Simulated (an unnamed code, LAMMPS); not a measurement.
**Amorphous carbon (123 atoms), the geometry as built**

123 atoms (123 C) placed at random at 1.8 g/cm³, melted at 6000 K for 10 ps at fixed volume with the LCBOP (Los and Fasolino, Phys. Rev. B 68, 024107 (2003)). Quenched from 5000 K to 300 K at 500 K/ps and fixed volume, held 5 ps, then minimised at fixed cell.

Geometry: the geometry as built. Computed with the unnamed code: Kohn-Sham DFT, PBE, PAW (set soft_2), plane waves; cutoff 420 eV, Γ point, gaussian smearing of 0.025 eV; density 1.80 g/cm³.

Extended XYZ; positions in Å, forces in eV/Å, q the Löwdin charge in e:

```xyz
123
Lattice="11.085 0.000 0.000 0.000 11.085 0.000 0.000 0.000 11.085" Properties=species:S:1:pos:R:3:charge:R:1:forces:R:3 pbc="T T T"
C 6.117 0.515 2.438 0.02 1.018 1.363 1.868
C 7.297 7.006 0.657 0.05 0.866 -2.671 -0.949
C 3.245 3.980 4.390 0.03 1.378 0.133 -0.829
C 2.299 0.610 10.961 0.03 0.323 -1.025 -1.505
C 7.665 6.388 3.849 0.02 -0.714 -0.225 0.178
C 0.389 10.657 5.210 0.04 1.897 -0.364 -1.235
C 8.011 3.099 4.274 0.07 0.965 1.378 3.581
C 3.537 5.219 3.627 0.08 -0.944 -2.158 0.950
C 4.666 1.454 10.014 0.05 -0.505 0.252 0.568
C 9.423 5.652 6.548 0.03 0.440 -2.072 0.120
C 3.415 8.835 4.173 0.04 1.075 2.391 -0.279
C 6.218 8.533 3.845 0.00 -2.892 -0.205 3.230
C 10.951 4.108 5.183 0.02 -0.565 0.917 -1.093
C 7.249 8.189 9.692 0.05 -1.672 -1.326 -0.471
C 1.990 6.453 10.243 0.02 0.868 -2.289 2.272
C 8.956 10.396 10.667 0.02 -2.226 5.121 -1.549
C 3.267 5.596 7.505 0.06 0.686 -0.522 -0.458
C 1.314 10.922 6.304 0.05 1.421 -0.530 0.596
C 8.460 8.012 8.945 0.04 0.920 0.295 0.888
C 2.801 0.631 8.562 0.03 -0.361 0.105 -0.435
C 2.199 7.820 10.706 0.06 -0.454 1.491 0.981
C 1.325 5.670 3.109 0.01 2.053 -0.364 0.420
C 2.169 5.308 11.041 0.01 -1.315 -2.768 2.206
C 1.673 10.780 8.700 0.05 1.010 1.307 1.288
C 5.798 6.438 8.205 0.02 -0.002 0.815 0.483
C 8.223 0.413 3.862 0.01 0.633 -0.392 -0.090
C 10.378 0.209 2.541 0.04 1.416 -1.030 0.474
C 5.053 1.136 1.564 0.03 -1.722 1.005 -0.718
C 7.473 1.838 7.241 0.04 1.466 -1.440 -3.024
C 3.317 1.190 7.294 0.04 -0.657 -0.735 0.405
C 0.012 3.679 3.811 0.07 -0.879 -0.395 0.945
C 6.779 5.488 7.587 0.04 -0.294 0.381 -0.822
C 4.481 2.149 7.555 0.03 -0.037 0.994 -1.194
C 2.628 0.610 6.066 0.01 -0.245 0.041 0.933
C 6.796 1.633 8.559 0.04 -3.298 0.076 0.619
C 10.266 6.891 1.056 0.00 0.055 -0.209 1.130
C 3.308 0.995 9.912 0.06 -0.148 -0.284 -0.070
C 4.819 5.245 3.031 0.03 0.050 2.192 -3.352
C 7.562 8.320 0.029 0.02 0.976 3.374 0.720
C 7.338 3.408 0.448 0.07 -0.244 -1.457 -0.500
C 0.910 4.319 2.905 0.05 1.308 0.743 0.587
C 0.883 5.804 6.638 0.06 -0.855 -1.390 -0.275
C 7.577 7.838 4.123 0.03 0.605 0.335 0.562
C 10.658 6.559 6.441 0.03 -0.170 -0.163 1.268
C 8.410 0.516 10.169 0.06 -1.014 -0.514 0.448
C 6.758 5.444 4.353 0.04 -0.881 -1.326 -2.026
C 8.863 3.351 3.133 0.00 -0.594 -0.356 0.292
C 6.760 2.409 4.015 0.03 -1.131 -0.084 -0.358
C 1.115 4.609 5.815 0.03 -0.375 2.097 0.338
C 4.874 8.699 4.483 -0.06 2.042 -0.245 -1.905
C 2.572 4.167 5.664 0.05 -1.693 -0.157 1.710
C 8.213 9.579 0.509 0.04 -1.630 -2.974 -0.360
C 3.643 8.209 10.781 0.08 1.529 0.657 -0.766
C 9.876 6.282 9.625 0.00 0.119 0.465 1.995
C 1.894 4.221 0.686 0.00 1.045 3.346 -1.808
C 5.408 8.207 1.528 0.01 0.833 0.497 0.658
C 6.927 1.092 3.523 0.05 -0.481 -1.173 -1.386
C 8.991 8.370 4.250 0.06 -1.271 -0.542 -0.870
C 2.567 6.273 3.477 0.03 -3.059 -1.200 -0.740
C 3.638 1.224 2.138 0.03 -0.296 -0.188 -2.304
C 3.587 1.468 3.658 0.04 -1.130 -2.705 2.407
C 0.106 8.053 1.143 0.04 -2.006 -0.724 0.526
C 8.674 5.876 2.928 0.04 -0.199 0.714 -0.136
C 3.862 7.746 8.411 -0.01 0.003 -0.895 1.113
C 10.901 1.611 2.442 0.03 1.213 1.188 -0.012
C 6.624 10.288 2.138 0.11 -0.205 0.948 -0.113
C 7.382 3.198 6.673 0.07 -1.079 0.080 1.697
C 1.304 6.334 9.005 0.09 1.492 -0.670 -3.854
C 6.783 2.202 10.984 0.04 1.728 4.184 2.617
C 7.453 1.513 9.864 0.04 2.950 -3.025 0.043
C 5.551 3.171 4.032 0.02 -1.455 -0.826 -0.233
C 0.967 8.554 0.099 0.04 0.489 0.806 -1.171
C 9.706 8.794 9.117 0.03 -0.462 0.931 2.367
C 9.576 4.379 5.799 0.03 1.078 0.847 0.636
C 10.081 9.759 10.109 0.06 0.525 -2.038 -2.122
C 2.332 1.205 1.276 0.06 1.512 -0.509 0.420
C 6.034 6.933 1.317 0.03 -0.558 -3.434 0.767
C 0.290 8.838 7.370 0.00 1.254 1.295 0.183
C 1.346 10.768 10.159 0.02 1.465 1.743 -0.697
C 6.048 9.051 2.479 0.08 -0.864 -0.735 -0.791
C 5.333 1.726 8.690 0.05 2.234 0.187 -0.066
C 8.357 3.558 5.610 0.04 0.514 -0.045 -2.173
C 8.294 5.865 7.552 0.02 -0.687 -0.403 -0.737
C 4.084 8.332 1.044 0.03 -2.735 -0.139 -0.382
C 1.356 3.508 1.781 0.03 0.526 -0.208 -1.560
C 0.185 10.136 2.830 0.03 -0.930 1.954 -0.563
C 8.542 4.534 2.353 0.05 -0.163 -0.064 -0.768
C 3.541 4.387 6.772 0.08 -0.497 -0.129 -0.955
C 8.176 0.856 6.390 0.04 -0.076 0.410 -0.902
C 8.926 10.993 2.659 0.04 -1.657 -0.232 -0.639
C 3.080 8.110 2.000 0.05 0.441 -0.819 2.084
C 5.772 4.588 3.853 0.06 3.443 1.329 2.138
C 5.329 5.852 1.874 0.04 0.322 1.297 1.188
C 11.082 6.859 9.061 0.01 -1.403 1.729 -0.978
C 10.641 8.086 6.267 0.02 0.016 0.464 0.543
C 1.082 10.239 3.972 0.04 0.068 1.295 1.625
C 8.182 5.869 0.375 0.03 -2.149 2.660 0.356
C 0.413 9.758 10.551 0.03 1.121 -0.431 0.996
C 10.863 8.185 8.554 0.10 0.974 -2.522 0.274
C 10.197 2.761 3.140 0.06 0.994 -1.627 -1.512
C 8.004 4.551 1.002 0.03 -0.541 -2.966 -0.698
C 5.968 7.586 9.287 0.02 0.302 -1.232 -0.974
C 8.758 6.599 8.721 0.10 -0.449 1.045 -1.521
C 1.155 2.031 1.798 0.00 -1.975 -0.357 1.510
C 9.552 6.253 11.050 0.05 1.322 0.599 -1.079
C 9.753 8.897 5.380 0.05 1.458 1.399 1.372
C 1.846 5.954 7.731 0.04 -0.488 1.612 0.558
C 3.102 0.415 4.637 0.05 -0.230 2.682 -1.774
C 9.830 8.066 3.099 0.03 0.567 -0.965 -0.380
C 4.762 3.566 7.082 0.02 1.289 -1.499 0.279
C 10.013 10.363 5.348 0.00 -0.081 -1.011 -0.080
C 4.553 8.074 9.646 0.02 -0.494 -1.413 -1.166
C 5.439 1.637 0.186 0.05 -1.271 -1.325 0.385
C 8.017 10.232 1.767 0.03 1.159 1.108 2.004
C 6.269 4.118 7.102 0.00 0.248 0.219 0.391
C 2.588 10.153 4.134 0.05 1.129 -2.111 0.230
C 4.113 2.797 4.092 0.04 1.759 0.944 -0.229
C 10.860 8.832 2.376 0.01 -0.900 -3.027 -0.816
C 4.321 6.499 7.842 0.05 0.242 0.847 2.334
C 8.818 0.208 5.226 0.04 -1.817 2.478 1.309
C 1.089 10.128 7.515 0.04 -1.573 -0.028 -0.886
C 2.901 7.699 3.347 0.03 0.486 1.546 -3.234
C 9.605 6.816 2.391 0.04 -0.617 0.580 -0.488
```

The quench rate of 500 K/ps is many orders above laboratory rates, so the cell is likely richer in defects and strain than a real sample. The network of bonds at the start is that of the classical potential that made the cell, and needn't be the one that DFT or experiment would give. Only the Γ point is sampled, in a cell whose shortest periodic width is 11 Å, which is coarse for a cell with partly filled levels. The Löwdin charges lack the electrons that the projection spills, 0.037 e an atom on average.

The r.m.s. force component is 1.37 eV/Å; the longest force, 5.79 eV/Å, acts on C16.

Cost of the run (unnamed code, SCF and DOS, PBE, C, 123 atoms, k-mesh 1×1×1, cutoff 420 eV): 31 s of wall time on 4 threads of Arm Neoverse V1, shared host.

[Logs are printed without paths, hosts, clocks, repeated set-up lines and the standing remarks that a program may print on its own settings, such as how far it seeks lower states.]

[Hosts, paths, dates, database ids (printed as entryN), source tags and the programs' standing remarks are cut or masked in the printed files.]
